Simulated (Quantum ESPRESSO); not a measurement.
# KClO3: valence-band photoemission, part 4 of 11

What would valence photoemission of KClO3 look like, and what sets its shape?

Quantum ESPRESSO 7.5; DFT, PBEsol, plane waves, ultrasoft GBRV pseudopotentials, scalar-relativistic (the session's first sound run).

So far. Step 2 (The base run: self-consistent run): At this level the gap is 5.14 eV on the k-mesh of the self-consistent run, which can miss the band edges.

## Step 4: Projected DOS and spectra (continued)

The intensity has structure finer than the step of the table below, so its rows give means over 1 eV, whole bins alone (the curve runs from -25.3 to 1.45 eV). Peaks (eV: height): Cl K-beta -18.8: 44.2, -6.5: 99.8, -0.3: 16.8; Cl K-beta, E along x -18.8: 65.9, -6.4: 77.5; Cl K-beta, E along y -18.8: 65.9, -6.4: 77.5; Cl K-beta, E along z -10.6: 32.1, -6.7: 153, -0.2: 47.4; Cl L2,3 -23.9: 99.6, -10.6: 75.0, -0.2: 32.5.

Shapes are the site's partial DOS without matrix elements, which overweights lines from ligand s bands. The intensity by emission energy less the core level's binding energy, zero at the valence-band maximum; means over each step; 7 of 9 lines; values in % of the unpolarised maximum:

```csv
emission energy less the core level's binding energy (eV),Cl K-beta,"Cl K-beta, E along x","Cl K-beta, E along y","Cl K-beta, E along z","Cl L2,3",O K,"O K, E along x"
-24,3.01,1.09,1.09,6.85,81.4,3.09,4.10
-23,2.20,1.65,1.65,3.29,24.5,1.05,1.37
-22,2.29,2.83,2.83,1.19,5.46,0.320,0.407
-21,4.28,6.05,6.05,0.717,2.37,0.262,0.322
-20,13.4,19.8,19.8,0.595,1.36,0.606,0.736
-19,38.2,56.9,56.9,0.607,0.932,2.51,3.06
-18,19.0,28.2,28.2,0.624,0.694,0.930,1.12
-17,5.43,7.78,7.78,0.703,0.581,0.257,0.300
-16,2.59,3.45,3.45,0.864,0.556,0.178,0.200
-15,1.75,2.05,2.05,1.14,0.621,0.175,0.191
-14,1.54,1.47,1.47,1.68,0.857,0.210,0.225
-13,1.81,1.24,1.24,2.96,1.67,0.319,0.338
-12,3.59,1.26,1.26,8.25,8.75,1.07,1.14
-11,9.60,1.53,1.53,25.7,52.7,4.51,4.53
-10,7.80,1.96,1.96,19.5,27.8,2.40,2.36
-9,6.08,3.44,3.44,11.3,2.74,1.04,1.13
-8,16.8,10.1,10.1,30.0,1.11,2.88,3.23
-7,73.7,49.0,49.0,123,1.99,28.7,32.8
-6,60.6,50.5,50.5,80.9,1.76,26.3,31.1
-5,12.0,9.76,9.76,16.4,0.355,2.94,3.30
-4,4.47,3.48,3.48,6.42,0.251,3.94,4.26
-3,3.33,2.77,2.77,4.46,0.326,55.2,61.7
-2,4.93,4.64,4.64,5.49,0.626,54.3,46.2
-1,9.91,4.85,4.85,20.0,6.39,74.3,63.1
0,12.3,1.26,1.26,34.4,18.3,43.4,32.7
```

Sums over each group's atoms; left-over states aren't shared out by site. Site centres, by row:

```csv
group,element,shell,occupied states,centre of occupied part (eV),centre up to the window's top (eV)
K1,K,4s,0.1821,-7.704,7.555
K1,K,3p,5.898,-11.1,-11.1
K1,K,4p,0.6152,-9.704,7.545
Cl2,Cl,3s,1.527,-17,-11.44
Cl2,Cl,3p,3.439,-10.01,-3.387
O3,O,2s,5.339,-15.73,-13.6
O3,O,2p,14.5,-3.426,-1.692
```

Shapes are the site's partial DOS without matrix elements, which overweights lines from ligand s bands. Emission peaks, by row:

```csv
line,energy (eV),height (%)
Cl K-beta,-18.87,44.3
Cl K-beta,-10.62,11.78
Cl K-beta,-6.572,100
Cl K-beta,-0.3217,16.94
"Cl K-beta, E along x",-18.87,66.06
"Cl K-beta, E along x",-6.472,77.58
"Cl K-beta, E along x",-1.422,7.408
"Cl K-beta, E along y",-18.87,66.06
"Cl K-beta, E along y",-6.472,77.58
"Cl K-beta, E along y",-1.422,7.408
"Cl K-beta, E along z",-23.97,7.66
"Cl K-beta, E along z",-10.62,32.07
"Cl K-beta, E along z",-6.722,153
"Cl K-beta, E along z",-0.2717,47.7
"Cl L2,3",-23.97,100
"Cl L2,3",-10.62,75.35
"Cl L2,3",-0.2717,32.77
O K,-10.67,5.554
O K,-6.472,50.94
O K,-2.722,93.63
O K,-1.422,100
O K,-0.4717,92.59
"O K, E along x",-10.67,5.364
"O K, E along x",-6.472,59.74
"O K, E along x",-2.722,104.7
"O K, E along x",-1.422,70.56
"O K, E along x",-0.5217,88.99
"O K, E along y",-10.67,5.361
"O K, E along y",-6.472,59.71
"O K, E along y",-2.722,104.7
"O K, E along y",-1.422,70.56
"O K, E along y",-0.5217,89.11
"O K, E along z",-6.522,33.63
"O K, E along z",-2.672,71.53
"O K, E along z",-1.422,158.8
"O K, E along z",-0.3217,114.2
```

Broadened DOS, unweighted empty DOS against E, zero at the valence-band maximum; read off at these points:

```csv
E (eV),"broadened DOS, unweighted empty DOS (states/eV/cell)"
4.250,2.1e-5
4.500,0.00180
4.750,0.0344
5.000,0.329
5.250,1.32
5.500,2.92
5.750,3.80
6.000,3.34
6.250,2.71
6.500,2.68
6.750,2.75
7.000,2.95
7.250,2.92
7.500,2.26
7.750,1.73
8.000,1.34
8.250,0.964
8.500,1.57
8.750,3.22
8.953,3.93
9.000,3.88
9.250,3.15
9.500,2.82
9.750,3.61
10.000,5.00
10.250,6.65
10.353,6.87
10.500,6.04
10.750,3.26
11.000,2.22
11.250,2.47
11.500,2.44
11.750,2.27
12.000,2.33
12.250,2.60
12.500,2.90
12.653,2.96
12.750,2.93
13.000,2.60
13.250,1.94
```

The spectra weight each projected shell by its atomic cross section (Dirac–Hartree–Slater) and angular factor, for unpolarised light with the analyser at 54.7° from the beam. Broadening, on top of any smearing of the DOS itself: a Gaussian of 0.1 eV and a Lorentzian of 0.1 eV plus 0.03 times the binding energy (full widths). Curves are cut 10 eV under the photon energy, above any shell that the free atom's threshold puts out of reach, or at the lower edge of the window: 9.7 eV at 21.2 eV, 25.4 eV at 40.8 eV, 25.4 eV at 60 eV, 25.4 eV at 1486.7 eV and 25.4 eV at 5950 eV. Dipole terms alone, which is rough above 3 keV; no background, satellites or final-state effects.

Share of each shell in the spectrum's area (%), by photon energy:

```csv
shell,21.2 eV,40.8 eV,60 eV,1486.7 eV,5950 eV
K 3p,0.0,4.2,6.2,35.0,24.3
Cl 3s,0.0,1.0,1.7,13.1,27.4
Cl 3p,13.9,1.5,3.6,9.4,5.8
O 2s,0.0,7.8,12.5,35.7,40.3
O 2p,86.0,85.5,75.9,6.6,1.9
```

Cross sections used, in Mb an electron:

```csv
shell,21.2 eV,40.8 eV,60 eV,1486.7 eV,5950 eV
K 3p,-,0.19,0.18,8.2e-4,9.9e-6
Cl 3s,-,0.19,0.20,0.0012,4.5e-5
Cl 3p,2.7,0.12,0.18,3.8e-4,4.0e-6
O 2s,-,0.40,0.41,9.4e-4,1.8e-5
O 2p,2.7,1.6,0.89,6.3e-5,3.1e-7
```

## Step 5: The base run: bands

The bands are solved at chosen points on the fixed potential.

Contents of bands.in:

```
&control
  calculation = 'bands'
  prefix = 'pes'
  outdir = './tmp'
  pseudo_dir = './pp'
  verbosity = 'high'
/
&system
  ibrav = 0
  nat = 5
  ntyp = 3
  ecutwfc = 40.0
  ecutrho = 200.0
  occupations = 'smearing'
  nbnd = 31
  smearing = 'fd'
  degauss = 0.00147
/
&electrons
  conv_thr = 3e-08
  mixing_beta = 0.5
  electron_maxstep = 120
  diago_full_acc = .true.
/
ATOMIC_SPECIES
K 39.0983 k_pbesol_v1.4.uspp.F.UPF
Cl 35.4500 cl_pbesol_v1.4.uspp.F.UPF
O 15.9990 o_pbesol_v1.2.uspp.F.UPF
CELL_PARAMETERS angstrom
 2.912008200 1.681248718 3.034903401
 -2.912008200 1.681248718 3.034903401
 0.000000000 -3.362497436 3.034903401
ATOMIC_POSITIONS crystal
K 0.981463000 0.981463000 0.981463000
Cl 0.489136000 0.489136000 0.489136000
O 0.412752000 0.412752000 0.828861000
O 0.412752000 0.828861000 0.412752000
O 0.828861000 0.412752000 0.412752000
K_POINTS crystal
87
 0.00000000 0.00000000 0.00000000 1
 0.04166667 0.04166667 0.04166667 1
 0.08333333 0.08333333 0.08333333 1
 0.12500000 0.12500000 0.12500000 1
 0.16666667 0.16666667 0.16666667 1
 0.20833333 0.20833333 0.20833333 1
 ! [... 79 more points ...]
 0.04166667 0.00000000 0.04166667 1
 0.00000000 0.00000000 0.00000000 1
```

Started as:

```sh
OMP_NUM_THREADS=1 mpirun -n 4 pw.x -nk 4 -in bands.in > bands.out
```

Output:

```text
[banner, memory and clock lines left out]
Program PWSCF v.7.5 starts

          URL

     Atomic positions and unit cell read from directory:
     ./tmp/pes.save/

     Message from routine setup:
     using ibrav=0 with symmetry is DISCOURAGED, use correct ibrav instead

     G-vector sticks info

     bravais-lattice index     =            0
     lattice parameter (alat)  =       8.5597  a.u.
     unit-cell volume          =     601.6131 (a.u.)^3
     number of atoms/cell      =            5
     number of atomic types    =            3
     number of electrons       =        34.00
     number of Kohn-Sham states=           31
     kinetic-energy cutoff     =      40.0000  Ry
     charge density cutoff     =     200.0000  Ry
     Exchange-correlation= SLA  PW   PSX  PSC
                           (   1   4  10   8   0   0   0)

     celldm(1)=   8.559652  celldm(2)=   0.000000  celldm(3)=   0.000000
     celldm(4)=   0.000000  celldm(5)=   0.000000  celldm(6)=   0.000000

     crystal axes: (cart. coord. in units of alat)
               a(1) = (   0.642888   0.371172   0.670020 )
               a(2) = (  -0.642888   0.371172   0.670020 )
               a(3) = (   0.000000  -0.742343   0.670020 )

     reciprocal axes: (cart. coord. in units 2 pi/alat)
               b(1) = (  0.777740  0.449029  0.497498 )
               b(2) = ( -0.777740  0.449029  0.497498 )
               b(3) = (  0.000000 -0.898057  0.497498 )

     PseudoPot. # 1 for K  read from file:
     ./pp/k_pbesol_v1.4.uspp.F.UPF
     Pseudo is Ultrasoft + core correction, Zval =  9.0
     Generated by new atomic code, or converted to UPF format
     Using radial grid of  841 points,  6 beta functions with:
                l(1) =   0
                l(2) =   0
                l(3) =   1
                l(4) =   1
                l(5) =   2
                l(6) =   2
     Q(r) pseudized with  6 coefficients,  rinner =    1.500   1.500   1.500
                                                       1.500   1.500

     PseudoPot. # 2 for Cl read from file:
     ./pp/cl_pbesol_v1.4.uspp.F.UPF
     Pseudo is Ultrasoft + core correction, Zval =  7.0
     Generated by new atomic code, or converted to UPF format
     Using radial grid of  909 points,  6 beta functions with:
                l(1) =   0
                l(2) =   0
                l(3) =   1
                l(4) =   1
                l(5) =   2
                l(6) =   2
     Q(r) pseudized with  8 coefficients,  rinner =    1.300   1.300   1.300
                                                       1.300   1.300

     PseudoPot. # 3 for O  read from file:
     ./pp/o_pbesol_v1.2.uspp.F.UPF
     Pseudo is Ultrasoft + core correction, Zval =  6.0
     Generated by new atomic code, or converted to UPF format
     Using radial grid of  737 points,  5 beta functions with:
                l(1) =   0
                l(2) =   0
                l(3) =   1
                l(4) =   1
                l(5) =   2
     Q(r) pseudized with  8 coefficients,  rinner =    0.900   0.900   0.900
                                                       0.900   0.900

     atomic species   valence    mass     pseudopotential
     K                 9.00    39.09830     K ( 1.00)
     Cl                7.00    35.45000     Cl( 1.00)
     O                 6.00    15.99900     O ( 1.00)

      6 Sym. Ops. (no inversion) found

                                    s                        frac. trans.

      isym =  1     identity

 cryst.   s( 1) = (     1          0          0      )
                  (     0          1          0      )
                  (     0          0          1      )

 cart.    s( 1) = (  1.0000000  0.0000000  0.0000000 )
                  (  0.0000000  1.0000000  0.0000000 )
                  (  0.0000000 -0.0000000  1.0000000 )

      isym =  2     120 deg rotation - cryst. axis [0,0,1]

 cryst.   s( 2) = (     0          1          0      )
                  (     0          0          1      )
                  (     1          0          0      )

 cart.    s( 2) = ( -0.5000000 -0.8660254 -0.0000000 )
                  (  0.8660254 -0.5000000 -0.0000000 )
                  (  0.0000000  0.0000000  1.0000000 )

      isym =  3     120 deg rotation - cryst. axis [0,0,-1]

 cryst.   s( 3) = (     0          0          1      )
                  (     1          0          0      )
                  (     0          1          0      )

 cart.    s( 3) = ( -0.5000000  0.8660254  0.0000000 )
                  ( -0.8660254 -0.5000000 -0.0000000 )
                  ( -0.0000000  0.0000000  1.0000000 )

      isym =  4     inv. 180 deg rotation - cart. axis [1,0,0]

 cryst.   s( 4) = (     0          1          0      )
                  (     1          0          0      )
                  (     0          0          1      )

 cart.    s( 4) = ( -1.0000000  0.0000000  0.0000000 )
                  ( -0.0000000  1.0000000  0.0000000 )
                  ( -0.0000000 -0.0000000  1.0000000 )

      isym =  5     inv. 180 deg rotation - cryst. axis [0,1,0]

 cryst.   s( 5) = (     1          0          0      )
                  (     0          0          1      )
                  (     0          1          0      )

 cart.    s( 5) = (  0.5000000  0.8660254  0.0000000 )
                  (  0.8660254 -0.5000000 -0.0000000 )
                  (  0.0000000  0.0000000  1.0000000 )

      isym =  6     inv. 180 deg rotation - cryst. axis [1,1,0]

 cryst.   s( 6) = (     0          0          1      )
                  (     0          1          0      )
                  (     1          0          0      )

 cart.    s( 6) = (  0.5000000 -0.8660254 -0.0000000 )
                  ( -0.8660254 -0.5000000 -0.0000000 )
                  ( -0.0000000  0.0000000  1.0000000 )

   Cartesian axes

     site n.     atom                  positions (alat units)
         1        K      tau(   1) = (   0.0000000  -0.0000000   1.9727990  )
         2        Cl     tau(   2) = (   0.0000000   0.0000000   0.9831924  )
         3        O      tau(   3) = (   0.0000000  -0.3088957   1.1084573  )
         4        O      tau(   4) = (  -0.2675115   0.1544478   1.1084573  )
         5        O      tau(   5) = (   0.2675115   0.1544478   1.1084573  )

   Crystallographic axes

     site n.     atom                  positions (cryst. coord.)
         1        K      tau(   1) = (  0.9814630  0.9814630  0.9814630  )
         2        Cl     tau(   2) = (  0.4891360  0.4891360  0.4891360  )
         3        O      tau(   3) = (  0.4127520  0.4127520  0.8288610  )
         4        O      tau(   4) = (  0.4127520  0.8288610  0.4127520  )
         5        O      tau(   5) = (  0.8288610  0.4127520  0.4127520  )

[...]
k = 0.0000 0.0000 0.0622 (  2564 PWs)   bands (ev):

   -25.4410 -21.9053 -16.7363 -16.7363  -9.0065  -8.9665  -8.9665  -8.4366
    -4.8157  -4.5857  -4.5857  -0.4061  -0.4061   0.6477   0.6477   1.3905
     1.6731   7.7215   8.7918   8.7918   9.1040  10.6003  10.6003  12.6113
    12.6113  12.7126  14.6502  14.6502  14.6573  16.6723  16.9296

          k =-0.0000 0.0000 0.1244 (  2555 PWs)   bands (ev):

   -25.4404 -21.9025 -16.7394 -16.7394  -9.0201  -8.9696  -8.9696  -8.4547
    -4.7953  -4.5642  -4.5642  -0.4235  -0.4235   0.6611   0.6611   1.4144
     1.6805   7.7843   8.7081   8.7081   9.1059  10.6707  10.6707  12.6200
    12.6200  12.6253  14.4983  14.6441  14.6441  17.0296  17.0296

          k = 0.0000 0.0000 0.1866 (  2570 PWs)   bands (ev):

   -25.4395 -21.8980 -16.7444 -16.7444  -9.0439  -8.9744  -8.9744  -8.4821
    -4.7641  -4.5298  -4.5298  -0.4504  -0.4504   0.6825   0.6825   1.4548
     1.6923   7.8796   8.5767   8.5767   9.1145  10.7860  10.7860  12.4877
    12.6261  12.6261  14.3547  14.6441  14.6441  17.1498  17.1498

          k =-0.0000 0.0000 0.2487 (  2567 PWs)   bands (ev):

   -25.4383 -21.8922 -16.7509 -16.7509  -9.0750  -8.9807  -8.9807  -8.5157
    -4.7255  -4.4849  -4.4849  -0.4841  -0.4841   0.7107   0.7107   1.5120
     1.7077   7.9901   8.4084   8.4084   9.1425  10.9427  10.9427  12.3179
    12.6216  12.6216  14.2516  14.6563  14.6563  17.1791  17.1791

          k =-0.0000 0.0000 0.3109 (  2579 PWs)   bands (ev):

   -25.4370 -21.8854 -16.7584 -16.7584  -9.1124  -8.9882  -8.9882  -8.5529
[...]
12.6025  12.6025  14.1724  14.6769  14.6769  16.8323  17.0672

          k = 0.0000 0.0000 0.3731 (  2562 PWs)   bands (ev):

[...]
12.5729  12.5729  14.0901  14.6894  14.6894  16.2568  16.9046

          k =-0.0000-0.0000 0.4353 (  2544 PWs)   bands (ev):

[...]
12.5473  12.5473  13.9844  14.6667  14.6667  15.7659  16.7511

          k = 0.0000-0.0000 0.4975 (  2571 PWs)   bands (ev):

[...]
12.5570  12.5570  13.8550  14.5809  14.5809  15.3636  16.6370

          k =-0.0000 0.0000 0.5597 (  2559 PWs)   bands (ev):

[...]
12.6581  12.6581  13.7253  14.4192  14.4192  15.0356  16.5729

          k = 0.0000-0.0000 0.6219 (  2550 PWs)   bands (ev):

[...]
12.8728  12.8728  13.6236  14.1917  14.1917  14.7731  16.5487

          k =-0.0000-0.0000 0.6841 (  2571 PWs)   bands (ev):

[...]
13.1387  13.1387  13.5647  13.9337  13.9337  14.5917  16.5448

          k = 0.0000 0.0000 0.7462 (  2556 PWs)   bands (ev):

[...]
13.3050  13.3050  13.5470  13.7721  13.7721  14.5250  16.5455

          k = 0.0167 0.0000 0.7462 (  2548 PWs)   bands (ev):

[...]
13.2952  13.3000  13.5554  13.7707  13.7768  14.5317  16.5462

          k = 0.0334 0.0000 0.7462 (  2550 PWs)   bands (ev):

[...]
13.2699  13.2852  13.5757  13.7670  13.7910  14.5514  16.5485

          k = 0.0501 0.0000 0.7462 (  2558 PWs)   bands (ev):

[...]
13.2357  13.2619  13.5984  13.7626  13.8156  14.5826  16.5522

          k = 0.0668 0.0000 0.7462 (  2558 PWs)   bands (ev):

[...]
k = 0.0834 0.0000 0.7462 (  2558 PWs)   bands (ev):

[...]
k = 0.1001 0.0000 0.7462 (  2552 PWs)   bands (ev):

[...]
k = 0.1168 0.0000 0.7462 (  2552 PWs)   bands (ev):

[...]
k = 0.1335 0.0000 0.7462 (  2558 PWs)   bands (ev):

[...]
k = 0.1502 0.0000 0.7462 (  2562 PWs)   bands (ev):

[...]
k = 0.1669 0.0000 0.7462 (  2560 PWs)   bands (ev):

[...]
k = 0.1836 0.0000 0.7462 (  2560 PWs)   bands (ev):

[...]
k = 0.6776-0.2756 0.2487 (  2560 PWs)   bands (ev):

[...]
k = 0.6535-0.2339 0.2487 (  2570 PWs)   bands (ev):

[...]
k = 0.6295-0.1922 0.2487 (  2564 PWs)   bands (ev):

[...]
k = 0.6054-0.1506 0.2487 (  2568 PWs)   bands (ev):

[...]
k = 0.5814-0.1089 0.2487 (  2568 PWs)   bands (ev):

[...]
k = 0.5573-0.0672 0.2487 (  2572 PWs)   bands (ev):

[...]
k = 0.5332-0.0255 0.2487 (  2564 PWs)   bands (ev):

[...]
k = 0.0565 0.0000 0.0000 (  2573 PWs)   bands (ev):

[...]
k = 0.1129 0.0000 0.0000 (  2565 PWs)   bands (ev):

[...]
k = 0.1694 0.0000 0.0000 (  2571 PWs)   bands (ev):

[...]
k = 0.2259 0.0000-0.0000 (  2583 PWs)   bands (ev):

[...]
k = 0.2823 0.0000 0.0000 (  2567 PWs)   bands (ev):

[...]
k = 0.3388 0.0000 0.0000 (  2567 PWs)   bands (ev):

[...]
k = 0.3953 0.0000-0.0000 (  2573 PWs)   bands (ev):

[...]
k = 0.4517-0.0000-0.0000 (  2577 PWs)   bands (ev):

[...]
k = 0.5082-0.0000-0.0000 (  2573 PWs)   bands (ev):

[...]
k = 0.5647-0.0000 0.0000 (  2575 PWs)   bands (ev):

[...]
k = 0.6211 0.0000 0.0000 (  2571 PWs)   bands (ev):

[...]
k = 0.6776 0.0000 0.0000 (  2559 PWs)   bands (ev):

[...]
k = 0.4389-0.1378 0.4975 (  2559 PWs)   bands (ev):

[...]
k = 0.4348-0.1450 0.4975 (  2561 PWs)   bands (ev):

[...]
k = 0.4306-0.1523 0.4975 (  2565 PWs)   bands (ev):

[...]
k = 0.4264-0.1595 0.4975 (  2565 PWs)   bands (ev):

[...]
k = 0.4222-0.1667 0.4975 (  2557 PWs)   bands (ev):

[...]
k = 0.4181-0.1739 0.4975 (  2558 PWs)   bands (ev):

[...]
k = 0.2592-0.1497 0.3317 (  2572 PWs)   bands (ev):

[...]
k = 0.2268-0.1310 0.2902 (  2566 PWs)   bands (ev):

[...]
12.3382  12.6392  13.9743  14.0364  15.0348  16.5653  17.1006

          k = 0.1944-0.1123 0.2487 (  2564 PWs)   bands (ev):

[...]
12.3450  12.6340  14.0694  14.1724  15.0883  16.6922  17.1823

          k = 0.1620-0.0935 0.2073 (  2564 PWs)   bands (ev):

[...]
12.4083  12.6288  14.1672  14.2897  15.0452  16.8361  17.2947

          k = 0.1296-0.0748 0.1658 (  2562 PWs)   bands (ev):

[...]
12.5250  12.6233  14.2811  14.3945  14.9507  16.8948  17.3677

          k = 0.0972-0.0561 0.1244 (  2560 PWs)   bands (ev):

[...]
12.6176  12.6310  14.4147  14.4900  14.8434  16.8735  17.1764

          k = 0.0648-0.0374 0.0829 (  2564 PWs)   bands (ev):

[...]
-4.8375  -4.5625  -4.5506  -0.4193  -0.4116   0.6135   0.6569   1.4186
     1.6611   7.7963   8.7409   8.7773   9.1298  10.6125  10.6732  12.5212
    12.6124  12.7010  14.5572  14.5728  14.7495  16.7609  16.9745

          k = 0.0324-0.0187 0.0415 (  2570 PWs)   bands (ev):

   -25.4410 -21.9056 -16.7365 -16.7357  -9.0068  -8.9662  -8.9661  -8.4306
    -4.8274  -4.5853  -4.5813  -0.4049  -0.4030   0.6352   0.6467   1.3919
     1.6681   7.7246   8.8002   8.8093   9.1103  10.5854  10.6010  12.5825
    12.6088  12.7343  14.6318  14.6611  14.7019  16.5821  16.9083

          k = 0.0000 0.0000 0.0000 (  2561 PWs)   bands (ev):

   -25.4412 -21.9062 -16.7352 -16.7352  -9.0019  -8.9653  -8.9653  -8.4303
    -4.8228  -4.5930  -4.5930  -0.4001  -0.4001   0.6432   0.6432   1.3827
     1.6706   7.6998   8.8205   8.8205   9.1039  10.5765  10.5765  12.6075
    12.6075  12.7421  14.6536  14.6536  14.7363  16.5037  16.8929

     XML data file, pseudopotentials, collected wavefunctions

                                        0.00s GPU  (    1921 calls)
```

Run time: 60 s. Hardware: 4 MPI ranks of Arm Neoverse V1, shared host.

Numbers from this step:

| Property | Result |
| --- | --- |
| gap on the path | 5.141 eV |
| least direct gap on the path | 5.141 eV |
| valence top on path | 0 eV |

The electronic bands at the labelled points (eV, zero at the valence-band maximum; v1 is the highest filled band, c1 the lowest empty one):

```csv
point,v4,v3,v2,v1,c1,c2,c3
Γ,-1.46,-1.46,-0.72,-0.43,5.60,6.72,6.72
halfway,-1.32,-1.32,-0.43,-0.36,5.91,5.91,6.04
T,-1.16,-1.16,-0.28,0.00,5.14,5.14,5.88
halfway,-1.20,-1.17,-0.30,-0.01,5.18,5.19,5.99
H2,-1.29,-1.20,-0.37,-0.05,5.28,5.35,6.28
jump to H0,-1.29,-1.20,-0.37,-0.05,5.28,5.35,6.28
halfway,-1.54,-1.40,-0.59,-0.25,5.64,6.15,7.23
L,-1.58,-1.54,-0.62,-0.41,5.74,6.77,7.19
halfway,-1.57,-1.50,-0.56,-0.53,6.03,6.49,6.75
Γ,-1.46,-1.46,-0.72,-0.43,5.60,6.72,6.72
halfway,-1.61,-1.50,-0.59,-0.45,6.05,6.56,6.87
S0,-1.56,-1.29,-0.52,-0.18,5.54,5.74,7.14
jump to S2,-1.56,-1.29,-0.52,-0.18,5.54,5.74,7.14
halfway,-1.57,-1.26,-0.49,-0.17,5.53,5.65,7.12
F,-1.57,-1.25,-0.49,-0.17,5.53,5.61,7.11
halfway,-1.59,-1.35,-0.48,-0.46,6.02,6.13,6.66
Γ,-1.46,-1.46,-0.72,-0.43,5.60,6.72,6.72
```

At this level the gap is 5.14 eV on the path.

The path shows a direct gap of 5.14 eV (valence top at T, conduction bottom at T).

[end of part 4 of 11]

[Logs are printed without paths, hosts, clocks, repeated set-up lines and the standing remarks that a program may print on its own settings, such as how far it seeks lower states.]

[Hosts, paths, dates, database ids (printed as entryN), source tags and the programs' standing remarks are cut or masked in the printed files.]

[Maps of the electrostatic potential energy from the unnamed code leave out the sawtooth potential of an applied field or a dipole correction, so their vacuum need not be flat; work functions include it.]

[Peak lists hold at most the 14 tallest peaks of each spectrum; further lines can be left out.]
